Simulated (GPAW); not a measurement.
## NaNbSe2 (P6_3/mmc): G0W0 with GPAW, start to end

Wanted: ground state, empty states, screening and self-energy for NaNbSe2 (P6_3/mmc).

Method: LDA and many-body steps on it, plane waves, in GPAW 26.7.0.

**1. Starting point**

It takes space group P6_3/mmc (No. 194, hexagonal). The conventional cell has a = 3.476 Å, b = 3.476 Å, c = 15.366 Å, α = 90.00°, β = 90.00°, γ = 120.00°. Nearest to Na lie 6 Se at 2.95 Å. Nearest to Nb lie 6 Se at 2.61 Å. Nearest to Se lie 3 Nb at 2.61 Å and 3 Na at 2.95 Å. Farther neighbours and most contacts between anions are not listed.

The cell and positions come from the Crystallography Open Database and are kept as given unless a step says otherwise.

**2. Ground state**

This step: GPAW 26.7.0; DFT, LDA, plane waves, PAW.

The ground-state density comes first.

run.py

```python
import json
import numpy as np
from gpaw.mpi import world
from ase import Atoms
from gpaw import GPAW, PW, FermiDirac

atoms = Atoms(['Na', 'Na', 'Nb', 'Nb', 'Se', 'Se', 'Se', 'Se'],
    cell=[[3.4760000000, 0.0000000000, 0.0000000000],
      [-1.7380000000, 3.0103043036, 0.0000000000],
      [0.0000000000, 0.0000000000, 15.3660000000]],
    scaled_positions=[[0.0000000000, 0.0000000000, 0.0000000000],
      [0.0000000000, 0.0000000000, 0.5000000000],
      [0.0000000000, 0.0000000000, 0.2500000000],
      [0.0000000000, 0.0000000000, 0.7500000000],
      [0.3333333333, 0.6666666667, 0.1410000000],
      [0.6666666667, 0.3333333333, 0.6410000000],
      [0.3333333333, 0.6666666667, 0.3590000000],
      [0.6666666667, 0.3333333333, 0.8590000000]],
    pbc=(True, True, True))
calc = GPAW(mode=PW(450),
    xc='LDA',
    kpts={'size': (6, 6, 2), 'gamma': True},
    occupations=FermiDirac(0.001),
    nbands=-10,
    convergence={'density': 1e-6, 'bands': -3},
    maxiter=100,
    txt='gs.txt')
atoms.calc = calc
res = {'energy': atoms.get_potential_energy()}
kpts = calc.get_ibz_k_points()
res['kpts'] = kpts
res['eigenvalues'] = [calc.get_eigenvalues(kpt=k) for k in range(len(kpts))]
res['n_electrons'] = calc.get_number_of_electrons()
calc.write('gs.gpw')

if world.rank == 0:
    with open('result.json', 'w') as f:
        json.dump(res, f, default=lambda x: x.tolist())
```

The run is started by

```console
$ mpirun -n 4 gpaw python run.py
```

Numbers of over 12 decimals in the logs are rounded to 6 here.

The log of the run:

```text
__  _  _
 | _ |_)|_||  |
 |__||  | ||/\| - 26.7.0

Input parameters:
  mode=PW(ecut=450.000000),
  convergence={'density': 1e-06, 'bands': -3},
  kpts=MonkhorstPack(size=(6, 6, 2), gamma=True),
  maxiter=100,
  nbands=-10,
  occupations=Occupations(name='fermi-dirac', width=0.001, fixmagmom=False),
  xc=XC(name='LDA')
  [... matrices ...]
Diagonalizing LCAO Hamiltonian
Converting LCAO to pw mode

            Se

       Nb

            Se

       Na
         Se

       NbSe

       Na

Atoms  # Å, Bohr magnetons
|   | symbol |         x |        y |         z |    initial magnetic moments |
| 0 |     Na |  0.000000 | 0.000000 |  0.000000 | ( 0.0000,  0.0000,  0.0000) |
| 1 |     Na |  0.000000 | 0.000000 |  7.683000 | ( 0.0000,  0.0000,  0.0000) |
| 2 |     Nb |  0.000000 | 0.000000 |  3.841500 | ( 0.0000,  0.0000,  0.0000) |
| 3 |     Nb |  0.000000 | 0.000000 | 11.524500 | ( 0.0000,  0.0000,  0.0000) |
| 4 |     Se | -0.000000 | 2.006870 |  2.166606 | ( 0.0000,  0.0000,  0.0000) |
| 5 |     Se |  1.738000 | 1.003435 |  9.849606 | ( 0.0000,  0.0000,  0.0000) |
| 6 |     Se | -0.000000 | 2.006870 |  5.516394 | ( 0.0000,  0.0000,  0.0000) |
| 7 |     Se |  1.738000 | 1.003435 | 13.199394 | ( 0.0000,  0.0000,  0.0000) |

Unit cell  # Å
| periodic |         x |        y |         z |   lengths |     angles |
|      yes |  3.476000 | 0.000000 |  0.000000 |  3.476000 |  90.000000 |
|      yes | -1.738000 | 3.010304 |  0.000000 |  3.476000 |  90.000000 |
|      yes |  0.000000 | 0.000000 | 15.366000 | 15.366000 | 120.000000 |

Number of symmetries: 12
Symmetry operations  # r_c * U_cc + t_c -> r_c
|    | kind |            matrix            |
|  0 |  σ   |  1, 1, 0,  0,-1, 0,  0, 0, 1 |
|  1 |  S6  |  1, 1, 0, -1, 0, 0,  0, 0,-1 |
|  2 |  E   |  1, 0, 0,  0, 1, 0,  0, 0, 1 |
|  3 |  C2  |  1, 0, 0, -1,-1, 0,  0, 0,-1 |
|  4 |  C2  |  0, 1, 0,  1, 0, 0,  0, 0,-1 |
|  5 |  C3  |  0, 1, 0, -1,-1, 0,  0, 0, 1 |
|  6 |  S6  |  0,-1, 0,  1, 1, 0,  0, 0,-1 |
|  7 |  σ   |  0,-1, 0, -1, 0, 0,  0, 0, 1 |
|  8 |  σ   | -1, 0, 0,  1, 1, 0,  0, 0, 1 |
|  9 |  i   | -1, 0, 0,  0,-1, 0,  0, 0,-1 |
| 10 |  C3  | -1,-1, 0,  1, 0, 0,  0, 0, 1 |
| 11 |  C2  | -1,-1, 0,  0, 1, 0,  0, 0,-1 |

BZ-sampling:
  Number of BZ points: 72
  Number of IBZ points: 14

  Monkhorst-Pack size: [6, 6, 2]
  Monkhorst-Pack shift: [0.083333, 0.083333, 0.25]

K-points  # in reciprocal-cell coordinates
|     |                                coordinates |     weight |
|   0 | (  0.00000000,   0.00000000,   0.00000000) | 0.01388889 |
|   1 | (  0.00000000,   0.00000000,   0.50000000) | 0.01388889 |
|   2 | (  0.16666667,   0.00000000,   0.00000000) | 0.08333333 |
|   3 | (  0.16666667,   0.00000000,   0.50000000) | 0.08333333 |
|   4 | (  0.33333333,  -0.16666667,   0.00000000) | 0.08333333 |
|   5 | (  0.33333333,  -0.16666667,   0.50000000) | 0.08333333 |
|   6 | (  0.33333333,   0.00000000,   0.00000000) | 0.08333333 |
|   7 | (  0.33333333,   0.00000000,   0.50000000) | 0.08333333 |
|   8 | (  0.33333333,   0.33333333,   0.00000000) | 0.02777778 |
|   9 | (  0.33333333,   0.33333333,   0.50000000) | 0.02777778 |
| ... |                                            |            |
|  13 | (  0.50000000,   0.50000000,   0.50000000) | 0.04166667 |

Plane wave coefficients: 3534
Cutoff: 450.000000 eV

Spin-components: 1 (collinear spins)
Bands:           42
Projectors:      42
Spin-degeneracy: 2
Datatype:        complex128

  Storage: CPU
  Wave functions: 32_335_296 bytes (8_083_824 per core)
  Projectors: 25_406_304 bytes (6_351_576 per core)
  [... matrices ...]
Parallelization:
  kpt:    4
  domain: 1
  band:   1

Density:
  Valence electrons: 64.0
  Components: 1
  Grid points: [18 18 80]
  Charge: 0.0  # |e|

Potential:
  Grid points: [18 18 80]

species:
  Na:
    name:    Sodium
    Z:       11.0
    valence: 7
    core:    4
    charge:  0.0  # [|e|]
    compensation charges:
      type: gauss
      rc: 0.37  # [Å]
      lmax: 2
    cutoffs:
      filter: 2.17  # [Å]
      core: 2.59  # [Å]
    projectors
    | kind |    occ | energy [eV] | rcut [Å] |
    |   3s |  1.000 |      -2.819 |    1.201 |
    |   2p |  6.000 |     -28.826 |    1.217 |
    |   3p |  0.000 |      -0.774 |    1.217 |
    |    s |        |      24.392 |    1.201 |
    |    d |        |       0.000 |    1.238 |

    Using partial waves for Na as LCAO basis

  Nb:
    name:    Niobium
    Z:       41.0
    valence: 13
    core:    28
    charge:  0.0  # [|e|]
    compensation charges:
      type: gauss
      rc: 0.40  # [Å]
      lmax: 2
    cutoffs:
      filter: 2.35  # [Å]
      core: 1.51  # [Å]
    projectors
    | kind |    occ | energy [eV] | rcut [Å] |
    |   4s |  2.000 |     -58.430 |    1.323 |
    |   5s |  1.000 |      -4.193 |    1.323 |
    |   4p |  6.000 |     -34.616 |    1.323 |
    |   5p |  0.000 |      -1.221 |    1.323 |
    |   4d |  4.000 |      -3.208 |    1.244 |
    |    d |        |      24.003 |    1.244 |

    Using partial waves for Nb as LCAO basis

  Se:
    name:    Selenium
    Z:       34.0
    valence: 6
    core:    28
    charge:  0.0  # [|e|]
    compensation charges:
      type: gauss
      rc: 0.27  # [Å]
      lmax: 2
    cutoffs:
      filter: 1.77  # [Å]
      core: 2.67  # [Å]
    projectors
    | kind |    occ | energy [eV] | rcut [Å] |
    |   4s |  2.000 |     -17.472 |    0.847 |
    |   4p |  4.000 |      -6.656 |    1.005 |
    |    s |        |       9.739 |    0.847 |
    |    p |        |      20.555 |    1.005 |
    |    d |        |       0.000 |    0.847 |

    Using partial waves for Se as LCAO basis

Reference energy: -480457.171768  # eV

eigensolver:
  PPCG
  Converge bands: -3
  niter=2

density mixing:
  MSR1-Mixer
  Pratt-step length: 0.05
  Maximum mixing coefficient: 0.75
  Old densities: 10
  SVD Regularization: 0.005
  Good broyden scale: 1.0
  Trust region scale: 1.0
  Backstep threshold: 4.0
  History deletion threshold: 6.0
  Fourier metric: weight=20.0, sigma=0.015

occupation numbers:
  Fermi-Dirac:
    width: 0.0010  # eV

poisson solver:
  ecut: 3600.000000  # eV

xc functional:
  name: None

Initialization done in: 1.445 s

convergence criteria:
- Maximum integral of absolute [dens]ity change: 1e-06 electrons / valence electron
- Maximum [total energy] change in last 3 cyles: 0.0005 eV / valence electron
- Maximum integral of absolute [eigenst]ate change: 4e-08 eV^2 / valence electron
maximum number of iterations: 100

SCF iterations
|iter     |     time |      energy | eigst |  dens |
|iter:   1|  |  -53.579543 | +0.51 |       |
|iter:   2|  |  -52.865719 | -0.87 | -1.07 |
|iter:   3|  |  -51.176666 | -0.68 | -1.14 |
|iter:   4|  |  -51.065835 | -1.29 | -1.55 |
|iter:   5|  |  -51.060154 | -2.05 | -1.89 |
|iter:   6|  |  -51.046409c| -2.76 | -2.09 |
|iter:   7|  |  -51.046401c| -3.69 | -3.08 |
|iter:   8|  |  -51.046394c| -4.56 | -3.58 |
|iter:   9|  |  -51.046395c| -5.10 | -4.22 |
|iter:  10|  |  -51.046395c| -5.57 | -4.97 |
|iter:  11|  |  -51.046395c| -5.98 | -5.48 |
|iter:  12|  |  -51.046395c| -6.37 | -6.06c|
|iter:  13|  |  -51.046395c| -6.73 | -6.58c|
|iter:  14|  |  -51.046395c| -7.02 | -7.11c|
|iter:  15|  |  -51.046395c| -7.21 | -6.82c|
|iter:  16|  |  -51.046395c| -7.71c| -7.56c|

Converged in 16 steps
SCF loop duration: 15.937 s (0.996 s/step)
Energy contributions relative to reference atoms: (reference = -480457.171768)
  [... matrices ...]
Energy contributions:
  Kinetic:          38.261490
  Coulomb:         -45.221683
  Zero:             -0.373722
  External:          0.000000
  Xc:              -43.712480
  Entropy:          -0.000000
  Spinorbit:         0.000000
  ----------------------------
  Free energy:     -51.046395
  Extrapolated:    -51.046395

dipole moment: (-16.009305, -27.728930, -14.477155)  # |e|*Ang

Fermi level: 7.428
Eigenvalues  # (at kpt = [0.000, 0.000, 0.000])
| band index |      eig [eV] | occ [0-2] |
|          0 |       -48.068 |     2.000 |
|        ... |               |           |
|         24 |         4.650 |     2.000 |
|         25 |         4.650 |     2.000 |
|         26 |         5.452 |     2.000 |
|         27 |         5.452 |     2.000 |
|         28 |         5.469 |     2.000 |
|         29 |         5.469 |     2.000 |
|         30 |         6.011 |     2.000 |
|         31 |         7.043 |     2.000 |
|         32 |         9.204 |     0.000 |
[...]
|         36 |         9.285 |     0.000 |
|         37 |         9.285 |     0.000 |
|         38 |         9.342 |     0.000 |
|         39 |         9.342 |     0.000 |
|        ... |               |           |
|         41 |        10.532 |     0.000 |

Gap: 0.415 eV
Transition (v -> c):
  (s=0, k=9, n=31, [0.33, 0.33, 0.50]) -> (s=0, k=4, n=32, [0.33, -0.17, 0.00])
Direct/indirect transitions are different
Direct gap: 1.150 eV
Transition at: (s=0, k=4, n=31, [0.33, -0.17, 0.00])
# Writing to gs.gpw (mode='')
  [... matrices ...]
```

Run time: 19 s. Hardware: 4 MPI ranks of Arm Neoverse V2, shared host; peak memory 0.86 GiB.

Numbers from this step:

```
total energy               : -51.0464 eV
gap                        : 0.4148 eV
k of the valence top       : 0.3333, 0.3333, 0.5
k of the conduction bottom : 0.3333, -0.1667, 0
least direct gap           : 1.150 eV
```

The gap is indirect, with the least direct gap 0.74 eV higher.

**3. Empty states on the mesh, 3×3×1 mesh, 139 bands**

The sums over transitions need many empty states on a uniform mesh; this step solves for them.

run.py

```python
import json
import numpy as np
from gpaw.mpi import world
from gpaw import GPAW

calc = GPAW('gs.gpw').fixed_density(kpts={'size': (3, 3, 1), 'gamma': True},
    nbands=162,
    convergence={'bands': 139},
    txt='nscf.txt')
calc.write('full.gpw', mode='all')
res = {}
kpts = calc.get_ibz_k_points()
res['kpts'] = kpts
res['eigenvalues'] = [calc.get_eigenvalues(kpt=k) for k in range(len(kpts))]
res['n_electrons'] = calc.get_number_of_electrons()

if world.rank == 0:
    with open('result.json', 'w') as f:
        json.dump(res, f, default=lambda x: x.tolist())
```

The run is started by

```console
$ mpirun -n 4 gpaw python run.py
```

The log of the run:

```text
Diagonalizing LCAO Hamiltonian
Converting LCAO to pw mode
convergence criteria:
- Maximum integral of absolute [eigenst]ate change: 4e-08 eV^2 / valence electron
maximum number of iterations: 100

SCF iterations
|iter     |     time |      energy | eigst |  dens |
|iter:   1|  |             | +3.59 |       |
|iter:   2|  |             | +2.37 |       |
|iter:   3|  |             | +1.28 |       |
[...]
|iter:  12|  |             | -6.44 |       |
|iter:  13|  |             | -7.27 |       |
|iter:  14|  |             | -7.48c|       |
SCF steps: 14
  __  _  _
 | _ |_)|_||  |
 |__||  | ||/\| - 26.7.0

Input parameters:
  mode=PW(ecut=450.000000),
  convergence={'bands': 139},
  gpts=array([18, 18, 80]),
  kpts=MonkhorstPack(size=(3, 3, 1), gamma=True),
  maxiter=100,
  nbands=162,
  occupations=Occupations(name='fermi-dirac', width=0.001, fixmagmom=False),
  parallel={},
  xc=XC(name='LDA')
# Writing to full.gpw (mode='all')
  [... matrices ...]

timing:  # [seconds]
  Total: 0.047  # ━━━━━━━━━━━━━━━━━━━━━━━━━━━━━━━━━━━━━━━━━━━━━━━━━━━━━━━━━━━
```

The job ended after 18 s (4 MPI ranks; peak memory 0.76 GiB; 70 s of CPU time).

Numbers from this step:

```yaml
gap: 0.9695 eV
k_of_the_valence_top: 0.3333, 0.3333, 0
k_of_the_conduction_bottom: 0.3333, 0, 0
least_direct_gap: 1.503 eV
k_points_computed: 3
lowest_point_of_the_top_converged_band_above_the_valence_top: 34.84 eV
```

On this mesh the gap is 0.969 eV. The earlier step found 0.415 eV, so this mesh misses an edge.

(Part 1 of 2 ends here.)

[Paths, hosts, dates, memory and timing lines, banners, echoed tables and standing remarks are left out of the program output.]

[Logs are printed without paths, hosts, clocks, repeated set-up lines and the standing remarks that a program may print on its own settings, such as how far it seeks lower states.]

[Runs of the session that timed out or met a known fault of the program may be left out.]

[Hosts, paths, dates, database ids (printed as entryN), source tags and the programs' standing remarks are cut or masked in the printed files.]
